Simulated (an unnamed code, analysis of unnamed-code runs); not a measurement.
# Monovacancy in Cu: vacancy formation against experiment

How near does this set-up come to the measured vacancy formation? Subject: monovacancy in Cu. Set-up: PBE, 64-site cell, measured lattice, 420 eV, k: 3x3x3 Gamma-centred. The model is a cell of 64 host atoms with 1 Cu taken out. The formation energy is the energy of the cell with the vacancy less that of the same number of atoms in the perfect cell.

Measured beforehand: Vacancy formation energy: 1.28 eV (quoted in “Nonuniversal structure of point defects in face-centered cubic metals”, 2021, Pui-Wai Ma and S. L. Dudarev, quoting earlier work (1991)). Vacancy formation energy: 1.19 eV (quoted in “Vacancy-formation energies for fcc and bcc transition metals”, 1995, T. Korhonen, M. J. Puska, R. M. Nieminen, quoting earlier work (1992)). The calculation is set beside it at the end.

Calculated with the unnamed code; plane-wave PAW DFT, PBE; relaxation of all atoms of a defect supercell.

## 1. The structure

The cell holds 63 atoms: 63 Cu. Its edges and angles: a = 10.225 Å, b = 10.225 Å, c = 10.225 Å, α = 60.0°, β = 60.0°, γ = 60.0°. It derives from Cu (space group Fm-3m). Nearest the centre at fractional (0.500, 0.500, 0.500): Cu27 at 2.56 Å, Cu54 at 2.56 Å, Cu31 at 2.56 Å, Cu39 at 2.56 Å, Cu57 at 2.56 Å, Cu45 at 2.56 Å, Cu28 at 2.56 Å, Cu42 at 2.56 Å.

The host's primitive cell comes from a first run (plane-wave PAW DFT, PBE; relaxation of the host's atoms at the measured cell): vectors of 2.556, 2.556 and 2.556 Å. That is 11.81 Å³ an atom. The supercell is built on it.

## 2. Relaxation, charge 0

Every later number rests on the structure around the defect, so the atoms are relaxed at the host's lattice first.

relax/input.yaml reads:

```yaml
relax:
  f_tol: 0.02
  max_steps: 80
  escape_saddle: false
crystal:
  lattice:
    - [0.0, 7.23, 7.23]
    - [7.23, 0.0, 7.23]
    - [7.23, 7.23, 0.0]
  atoms:
    - { symbol: Cu, position: [0.0, 0.0, 0.0] }
    - { symbol: Cu, position: [0.0, 0.0, 0.25] }
    - { symbol: Cu, position: [0.0, 0.0, 0.5] }
    - { symbol: Cu, position: [0.0, 0.0, 0.75] }
    - { symbol: Cu, position: [0.0, 0.25, 0.0] }
    - { symbol: Cu, position: [0.0, 0.25, 0.25] }
    - { symbol: Cu, position: [0.0, 0.25, 0.5] }
    - { symbol: Cu, position: [0.0, 0.25, 0.75] }
    - { symbol: Cu, position: [0.0, 0.5, 0.0] }
    - { symbol: Cu, position: [0.0, 0.5, 0.25] }
    - { symbol: Cu, position: [0.0, 0.5, 0.5] }
    - { symbol: Cu, position: [0.0, 0.5, 0.75] }
    - { symbol: Cu, position: [0.0, 0.75, 0.0] }
    - { symbol: Cu, position: [0.0, 0.75, 0.25] }
    - { symbol: Cu, position: [0.0, 0.75, 0.5] }
    - { symbol: Cu, position: [0.0, 0.75, 0.75] }
    - { symbol: Cu, position: [0.25, 0.0, 0.0] }
    - { symbol: Cu, position: [0.25, 0.0, 0.25] }
    - { symbol: Cu, position: [0.25, 0.0, 0.5] }
    - { symbol: Cu, position: [0.25, 0.0, 0.75] }
    - { symbol: Cu, position: [0.25, 0.25, 0.0] }
    - { symbol: Cu, position: [0.25, 0.25, 0.25] }
    - { symbol: Cu, position: [0.25, 0.25, 0.5] }
    - { symbol: Cu, position: [0.25, 0.25, 0.75] }
    - { symbol: Cu, position: [0.25, 0.5, 0.0] }
    - { symbol: Cu, position: [0.25, 0.5, 0.25] }
    - { symbol: Cu, position: [0.25, 0.5, 0.5] }
    - { symbol: Cu, position: [0.25, 0.5, 0.75] }
    - { symbol: Cu, position: [0.25, 0.75, 0.0] }
    - { symbol: Cu, position: [0.25, 0.75, 0.25] }
    - { symbol: Cu, position: [0.25, 0.75, 0.5] }
    - { symbol: Cu, position: [0.25, 0.75, 0.75] }
    - { symbol: Cu, position: [0.5, 0.0, 0.0] }
    - { symbol: Cu, position: [0.5, 0.0, 0.25] }
    - { symbol: Cu, position: [0.5, 0.0, 0.5] }
    - { symbol: Cu, position: [0.5, 0.0, 0.75] }
    - { symbol: Cu, position: [0.5, 0.25, 0.0] }
    - { symbol: Cu, position: [0.5, 0.25, 0.25] }
    - { symbol: Cu, position: [0.5, 0.25, 0.5] }
    - { symbol: Cu, position: [0.5, 0.25, 0.75] }
    - { symbol: Cu, position: [0.5, 0.5, 0.0] }
    - { symbol: Cu, position: [0.5, 0.5, 0.25] }
    - { symbol: Cu, position: [0.5, 0.5, 0.75] }
    - { symbol: Cu, position: [0.5, 0.75, 0.0] }
    - { symbol: Cu, position: [0.5, 0.75, 0.25] }
    - { symbol: Cu, position: [0.5, 0.75, 0.5] }
    - { symbol: Cu, position: [0.5, 0.75, 0.75] }
    - { symbol: Cu, position: [0.75, 0.0, 0.0] }
    - { symbol: Cu, position: [0.75, 0.0, 0.25] }
    - { symbol: Cu, position: [0.75, 0.0, 0.5] }
    - { symbol: Cu, position: [0.75, 0.0, 0.75] }
    - { symbol: Cu, position: [0.75, 0.25, 0.0] }
    - { symbol: Cu, position: [0.75, 0.25, 0.25] }
    - { symbol: Cu, position: [0.75, 0.25, 0.5] }
    - { symbol: Cu, position: [0.75, 0.25, 0.75] }
    - { symbol: Cu, position: [0.75, 0.5, 0.0] }
    - { symbol: Cu, position: [0.75, 0.5, 0.25] }
    - { symbol: Cu, position: [0.75, 0.5, 0.5] }
    - { symbol: Cu, position: [0.75, 0.5, 0.75] }
    - { symbol: Cu, position: [0.75, 0.75, 0.0] }
    - { symbol: Cu, position: [0.75, 0.75, 0.25] }
    - { symbol: Cu, position: [0.75, 0.75, 0.5] }
    - { symbol: Cu, position: [0.75, 0.75, 0.75] }
basis:
  ecutwfc: 420
  xc_grid: 2
hamiltonian:
  xc: pbe
kpoints:
  mp_grid: { grid: [3, 3, 3] }
scf:
  occupations: { method: methfessel_paxton, width: 0.1 }
  max_iter: 120
output:
  forces: true
checkpoint:
  write: "../relax.run"
  compress: false
  write_wavefunctions: true
  write_every: 100000
```

Run with:

```
$ dft run input.yaml --threads 4 --pin off --max-ram 14131MiB --backend cpu --events-out ev --progress --plain --runs-dir out
```

Numbers of over 12 decimals in the logs are rounded to 6 here.

What it wrote:

```text
[... repeated set-up lines and file paths are left out, and long positions are rounded to six places ...]
Engine: dft, aarch64-unknown-linux-gnu
Pseudopotentials: kind: paw
Pseudopotential: Cu, paw, valence charge 19, recommended cutoff 420 eV (normal), Cu.paw
Functional definition: PBE
  parameter kappa = 0.804
  parameter beta = 0.066725
  exchange = pbe_x(kappa = kappa, mu = beta*pi^2/3)
  correlation = pbe_c(beta = beta)
Crystal: 63 atoms, lattice volume = 755.866 Å³
Basis set: ecut = 420 eV, 14649 PW (Γ), exchange–correlation on 144×144×144 points (8 copies of the dense FFT grid, shifted against one another)
Bands: 719, of which v1, the nominal top of the filled ones, is band 599 counted from 1 (598 counted from 0)
Symmetry: 48 space group operations
Space group: Fm-3m (ITA 225), of the structure as read, at distance tolerance 9.1e-5 Å
k-points: 4 of 27
Non-local potential: Cu, projectors of the file, l = 0: 3, l = 1: 2, l = 2: 3, l = 3: 1
PAW form: soft (Blöchl's): semilocal exchange-correlation on the pseudo side does not see the compensation charge
PAW one-centre angular grid: Cu, 590 points (default); XC on 64 Gauss nodes
Initial density: superposition of atomic densities (neutral atoms: chi_scale 0, normalization atom), corrected by the library's trained network
Initial wavefunctions: pseudopotential atomic-orbital guess
Functional: x = pbe(κ = 0.804, μ = 0.219515), c = pbe(β = 0.066725)
SCF iter   1: F=—  HF=-417384.547830 eV  |F-HF|=—  |Δ(HF+E_count)|=         —  Δρ=1.96e-3  dr2=5.77e-2  ethr=1.77e-3  ⟨swp⟩=5.0  Hψ=9881  notcnv=0  defer=170
preconditioner: auto → Resta (q_TF=auto, 2.946 Å⁻¹)  ε∞=13.6  [insulator: Δε(μ)=0.086 eV  Ē_g=10.010 eV  σ=0.100 eV  W_gap=0.64  n_scr=330 (ndim 8)  ℏωp=35.6 eV  f_vac=0.008  D(μ)=13.26/eV (n_scr^D=64)  ε∞_Penn≈13.6]
SCF iter   2: F=—  HF=-417384.547531 eV  |F-HF|=—  |Δ(HF+E_count)|=   2.99e-4  S|Δr|=    0.00e0  Δρ=7.39e-4  dr2=1.38e-2  ethr=4.82e-6  ⟨swp⟩=1.8  Hψ=3474  notcnv=0  defer=261
SCF iter   3: F=—  HF=-417384.547272 eV  |F-HF|=—  |Δ(HF+E_count)|=   2.59e-4  S|Δr|=    0.00e0  Δρ=4.51e-4  dr2=2.04e-3  ethr=1.15e-6  ⟨swp⟩=2.0  Hψ=3791  notcnv=0  defer=261
SCF iter   4: F=—  HF=-417384.546406 eV  |F-HF|=—  |Δ(HF+E_count)|=   8.66e-4  S|Δr|=    0.00e0  Δρ=8.29e-5  dr2=6.41e-5  ethr=1.70e-7  ⟨swp⟩=2.2  Hψ=4133  notcnv=0  defer=261
SCF iter   5: F=—  HF=-417384.546416 eV  |F-HF|=—  |Δ(HF+E_count)|=   1.05e-5  S|Δr|=    0.00e0  Δρ=3.90e-5  dr2=1.03e-5  ethr=8.35e-10  ⟨swp⟩=5.2  Hψ=11289  notcnv=0
SCF iter   6: F=-417384.546411 eV  HF=-417384.546415 eV  |F-HF|=3.83e-6  |Δ(HF+E_count)|=   1.32e-6  S|Δr|=    0.00e0  Δρ=2.47e-5  dr2=3.05e-6  ethr=8.35e-10  ⟨swp⟩=4.0  Hψ=8516  notcnv=0
SCF 1 converged in 6 iterations: F = -417384.546411 eV  dr2 = 3.05e-6
  greatest PAW one-centre occupation: 1.000 electrons in one spin orbital (limit 2), on the Cu atom at site 57 (counted from 0), in its partial waves of l = 0
relax step   1: F+E_penalty+E_count = -417384.54641133 eV  Δ(F+E_penalty+E_count) = +0.000e0 eV  max|allowed force component| = 1.207e-1 eV/Å  Δτ_max = 0.0000 Å  (6 SCF iters, dr2 threshold 1.00e-5 eV, accepted)
[... the SCF cycles and remarks between the steps are left out from here to the last step ...]
relax step   2: F+E_penalty+E_count = -417384.56476074 eV  Δ(F+E_penalty+E_count) = -1.835e-2 eV  max|allowed force component| = 7.911e-2 eV/Å  Δτ_max = 0.0094 Å  (6 SCF iters, dr2 threshold 9.10e-7 eV, accepted)
SCF iter   1: F=—  HF=-417384.583323 eV  |F-HF|=—  |Δ(HF+E_count)|=         —  Δρ=1.76e-3  dr2=1.09e-2  ethr=9.77e-6  ⟨swp⟩=6.0  Hψ=6981  notcnv=0  defer=402
SCF iter   2: F=—  HF=-417384.579887 eV  |F-HF|=—  |Δ(HF+E_count)|=   3.44e-3  S|Δr|=    0.00e0  Δρ=9.87e-4  dr2=4.30e-3  ethr=9.12e-7  ⟨swp⟩=1.0  Hψ=3308  notcnv=0  defer=400
SCF iter   3: F=—  HF=-417384.578406 eV  |F-HF|=—  |Δ(HF+E_count)|=   1.48e-3  S|Δr|=    0.00e0  Δρ=1.24e-4  dr2=1.53e-4  ethr=3.59e-7  ⟨swp⟩=2.0  Hψ=4641  notcnv=0  defer=400
SCF iter   4: F=—  HF=-417384.578353 eV  |F-HF|=—  |Δ(HF+E_count)|=   5.23e-5  S|Δr|=    0.00e0  Δρ=1.12e-4  dr2=1.06e-4  ethr=1.28e-8  ⟨swp⟩=2.2  Hψ=4850  notcnv=0  defer=400
SCF iter   5: F=—  HF=-417384.578308 eV  |F-HF|=—  |Δ(HF+E_count)|=   4.54e-5  S|Δr|=    0.00e0  Δρ=1.53e-5  dr2=5.30e-6  ethr=8.88e-9  ⟨swp⟩=2.0  Hψ=3671  notcnv=0  defer=400
SCF iter   6: F=—  HF=-417384.577565 eV  |F-HF|=—  |Δ(HF+E_count)|=   7.43e-4  S|Δr|=    0.00e0  Δρ=6.42e-6  dr2=5.46e-7  ethr=4.43e-10  ⟨swp⟩=2.2  Hψ=3902  notcnv=0  defer=400
SCF iter   7: F=—  HF=-417384.577565 eV  |F-HF|=—  |Δ(HF+E_count)|=   1.02e-7  S|Δr|=    0.00e0  Δρ=5.49e-6  dr2=2.12e-7  ethr=8.35e-12  ⟨swp⟩=5.2  Hψ=10774  notcnv=0
SCF iter   8: F=-417384.577565 eV  HF=-417384.577565 eV  |F-HF|=3.80e-8  |Δ(HF+E_count)|=   2.27e-9  S|Δr|=    0.00e0  Δρ=2.56e-6  dr2=4.79e-8  ethr=8.35e-12  ⟨swp⟩=4.2  Hψ=9204  notcnv=0
SCF 3 converged in 8 iterations: F = -417384.577565 eV  dr2 = 4.79e-8
relax step   3: F+E_penalty+E_count = -417384.57756528 eV  Δ(F+E_penalty+E_count) = -1.280e-2 eV  max|allowed force component| = 3.698e-3 eV/Å  Δτ_max = 0.0174 Å  (8 SCF iters, accepted)
NSCF: frozen V_eff on 4 k-points
the band table was solved once a step of the walk had ended and its energy, with any forces and stress, was formed, with the checks that follow a solve (8591 applications of the Hamiltonian). They found nothing against the state; [...]
SCF converged after 8 iterations
Stability not checked: this state was not tested for a lower state beside it, because cold or Methfessel-Paxton smearing, or corrected tetrahedra, fill the levels in a way that the test cannot read (fill_not_monotonic; see scf.lower_state_search)
Free energy (F): -417384.577565 eV
Harris-Foulkes:  -417384.577565 eV  (|F-HF|=3.80e-8)
Internal energy: -417384.616226 eV  (E = F + TS)
E sigma→0 (E₀):  -417384.587230 eV
Entropy (-TS):   0.038661 eV (0.614 meV/atom)
Fermi energy:    16.335401 eV
--- Per-component energies (eV) ---
  E_band       = -23020.407284
  E_kinetic    = 18891.059884
  E_local      = -259253.049197  (includes V_loc(G=0)·N_el)
  E_nonlocal   = 24559.351191
  E_hartree    = 114263.225051
  E_xc         = -5639.471611
  E_vxc        = -7277.426272  (∫ρ·V_xc dr)
  E_paw        = -104761.768634  (= ΣΔE_a)
  E_vpaw       = -28466.782211  (= ΣTr[D̂ρ^β])
  E_aug_tail   = 0.018525  (compensation charges beyond the density's cutoff)
  E_ewald      = -205443.981434
  E_smearing   = 0.038661  (= −TS)
  E_closure    = -0.000000  (closes the sum)
  Σ components = -417384.577565   (vs F -417384.577565, Δ=0.00e0)
--- Forces (eV/Å), atoms counted from 1 ---
  atom   1  Cu    -0.00000000     0.00000000    -0.00000000
  atom   2  Cu     0.00083181     0.00083181    -0.00000000
  [... 25 atoms left out ...]
  atom  28  Cu     0.00112911     0.00000000    -0.00112911
  [... 2 atoms left out ...]
  atom  31  Cu     0.00112911    -0.00112911     0.00000000
  [... 7 atoms left out ...]
  atom  39  Cu    -0.00112911     0.00000000    -0.00112911
  atom  40  Cu    -0.00000000     0.00112911    -0.00112911
  [... 2 atoms left out ...]
  atom  43  Cu     0.00112911     0.00112911     0.00000000
  [... 1 atom left out ...]
  atom  45  Cu    -0.00000000    -0.00112911     0.00112911
  atom  46  Cu     0.00112911     0.00000000     0.00112911
  [... 7 atoms left out ...]
  atom  54  Cu    -0.00112911     0.00112911     0.00000000
  [... 2 atoms left out ...]
  atom  57  Cu    -0.00112911     0.00000000     0.00112911
  atom  58  Cu     0.00000000     0.00112911     0.00112911
  [... 5 atoms left out ...]
  max |Σ_I F_I| component: 4.77e-18 eV/Å
--- Band table (eV) ---
  k-point 0: bands = ["-96.1591", "-96.1489", "-96.1464", "-96.1464", [... 711 left out ...] "28.9556", "28.9556", "28.9556", "28.9680"]
  k-point 1: bands = ["-96.1591", "-96.1483", "-96.1471", "-96.1463", [... 711 left out ...] "28.8067", "28.8232", "28.8944", "28.8944"]
  [... further k-points left out ...]
--- Relaxed structure (3 steps of the walk, 3 accepted, 0 SCFs on fresh bases) ---
  F+E_penalty+E_count = -417384.57756528 eV   max|allowed force component| = 3.698e-3 eV/Å
  atoms:
    - { symbol: Cu, position: [0, 0, 0] }
    - { symbol: Cu, position: [0, 0, 0.249594] }
    [... 25 atoms left out ...]
    - { symbol: Cu, position: [0.252617, 0.500000, 0.747383] }
    [... 2 atoms left out ...]
    - { symbol: Cu, position: [0.252617, 0.747383, 0.500000] }
    [... 7 atoms left out ...]
    - { symbol: Cu, position: [0.500000, 0.252617, 0.5] }
    - { symbol: Cu, position: [0.500000, 0.252617, 0.747383] }
    [... 2 atoms left out ...]
    - { symbol: Cu, position: [0.500000, 0.500000, 0.747383] }
    [... 1 atom left out ...]
    - { symbol: Cu, position: [0.500000, 0.747383, 0.252617] }
    - { symbol: Cu, position: [0.500000, 0.747383, 0.500000] }
    [... 7 atoms left out ...]
    - { symbol: Cu, position: [0.747383, 0.252617, 0.500000] }
    [... 2 atoms left out ...]
    - { symbol: Cu, position: [0.747383, 0.500000, 0.252617] }
    - { symbol: Cu, position: [0.747383, 0.500000, 0.500000] }
    [... 5 atoms left out ...]
```

Wall time 3.5 min (4 threads of Arm Neoverse V2, shared host); peak memory 10 GiB; 13 min of CPU time.

Step by step:

```csv
step,energy less that of the first step (eV),largest force component (eV/Å)
1,0.0000,0.1207
2,-0.0183,0.0791
3,-0.0312,0.0037
```

Forces are held to the 48 operations that the run works with; a distortion that breaks them can't arise in this run.

The atoms that moved most (Å):

```csv
atom,dx,dy,dz,length
Cu42,0.019,0.019,0.000,0.027
Cu39,0.019,0.000,0.019,0.027
Cu27,0.000,0.019,0.019,0.027
Cu28,-0.019,0.000,0.019,0.027
Cu40,0.000,-0.019,0.019,0.027
Cu54,0.019,-0.019,0.000,0.027
Cu31,-0.019,0.019,0.000,0.027
Cu45,0.000,0.019,-0.019,0.027
```

The atoms nearest to the centre after the run:

```csv
atom,distance (Å)
Cu42,2.529
Cu39,2.529
Cu27,2.529
Cu31,2.529
Cu54,2.529
Cu57,2.529
Cu45,2.529
Cu40,2.529
Cu28,2.529
Cu58,2.529
Cu46,2.529
Cu43,2.529
```

This step gave:

- free energy: -417384.5776 eV
- smearing term TS: -0.03866 eV

## 3. Defect-free supercell

The perfect cell is run with the same cutoff and k-points as the defect cell, so that sampling errors largely cancel in the difference.

This step: plane-wave PAW DFT, PBE; single point of the defect-free supercell.

System of this step: The cell holds 64 atoms: 64 Cu. Cell: a = 10.225 Å, b = 10.225 Å, c = 10.225 Å, α = 60.0°, β = 60.0°, γ = 60.0°.

host/input.yaml reads:

```yaml
crystal:
  lattice:
    - [0.0, 7.23, 7.23]
    - [7.23, 0.0, 7.23]
    - [7.23, 7.23, 0.0]
  atoms:
    - { symbol: Cu, position: [0.0, 0.0, 0.0] }
    - { symbol: Cu, position: [0.0, 0.0, 0.25] }
    - { symbol: Cu, position: [0.0, 0.0, 0.5] }
    - { symbol: Cu, position: [0.0, 0.0, 0.75] }
    - { symbol: Cu, position: [0.0, 0.25, 0.0] }
    - { symbol: Cu, position: [0.0, 0.25, 0.25] }
    - { symbol: Cu, position: [0.0, 0.25, 0.5] }
    - { symbol: Cu, position: [0.0, 0.25, 0.75] }
[... 50 atom lines left out ...]
    - { symbol: Cu, position: [0.75, 0.5, 0.5] }
    - { symbol: Cu, position: [0.75, 0.5, 0.75] }
    - { symbol: Cu, position: [0.75, 0.75, 0.0] }
    - { symbol: Cu, position: [0.75, 0.75, 0.25] }
    - { symbol: Cu, position: [0.75, 0.75, 0.5] }
    - { symbol: Cu, position: [0.75, 0.75, 0.75] }
basis:
  ecutwfc: 420
  xc_grid: 2
hamiltonian:
  xc: pbe
kpoints:
  mp_grid: { grid: [3, 3, 3] }
scf:
  occupations: { method: methfessel_paxton, width: 0.1 }
  max_iter: 120
output:
  forces: true
```

What it wrote:

```text
[...]
Crystal: 64 atoms, lattice volume = 755.866 Å³
Basis set: ecut = 420 eV, 14649 PW (Γ), exchange–correlation on 144×144×144 points (8 copies of the dense FFT grid, shifted against one another)
Bands: 672, of which v1, the nominal top of the filled ones, is band 608 counted from 1 (607 counted from 0)
Symmetry: 3072 space group operations
[...]
k-points: 4 of 27
[...]
SCF iter   1: F=—  HF=-424010.879171 eV  |F-HF|=—  |Δ(HF+E_count)|=         —  Δρ=7.10e-4  dr2=7.41e-4  ethr=1.77e-3  ⟨swp⟩=4.5  Hψ=7544  notcnv=0  defer=48
[...]
SCF iter   5: F=-424010.887587 eV  HF=-424010.887587 eV  |F-HF|=2.48e-7  |Δ(HF+E_count)|=   2.96e-6  S|Δr|=    0.00e0  Δρ=8.84e-6  dr2=3.35e-7  ethr=6.22e-11  ⟨swp⟩=5.0  Hψ=10365  notcnv=0
SCF 1 converged in 5 iterations: F = -424010.887587 eV  dr2 = 3.35e-7
[...]
SCF converged after 5 iterations
[...]
Free energy (F): -424010.887587 eV
[...]
Internal energy: -424010.917237 eV  (E = F + TS)
E sigma→0 (E₀):  -424010.895000 eV
Entropy (-TS):   0.029650 eV (0.463 meV/atom)
Fermi energy:    16.679698 eV
[...]
```

Elapsed: 45 s, on 4 threads; peak memory 7.6 GiB.

Read from the output:

```yaml
free_energy: -424010.8876 eV
smearing_term_ts: -0.02965 eV
```

## 4. Outcome

This set-up is not sound: off the functional's own lattice the cell is under pressure, and the pressure times the atomic volume enters this difference of energies. For the record: Vacancy formation energy: computed 1.14 eV, measured 1.28 eV and 1.19 eV; 0.05 eV below the nearest measurement.

[Logs are printed without paths, hosts, clocks, repeated set-up lines and the standing remarks that a program may print on its own settings, such as how far it seeks lower states.]

[Hosts, paths, dates, database ids (printed as entryN), source tags and the programs' standing remarks are cut or masked in the printed files.]

[For some hosts the program warned that the k-mesh of the response run may be too coarse for force constants and the static dielectric constant; such warnings are not shown here.]
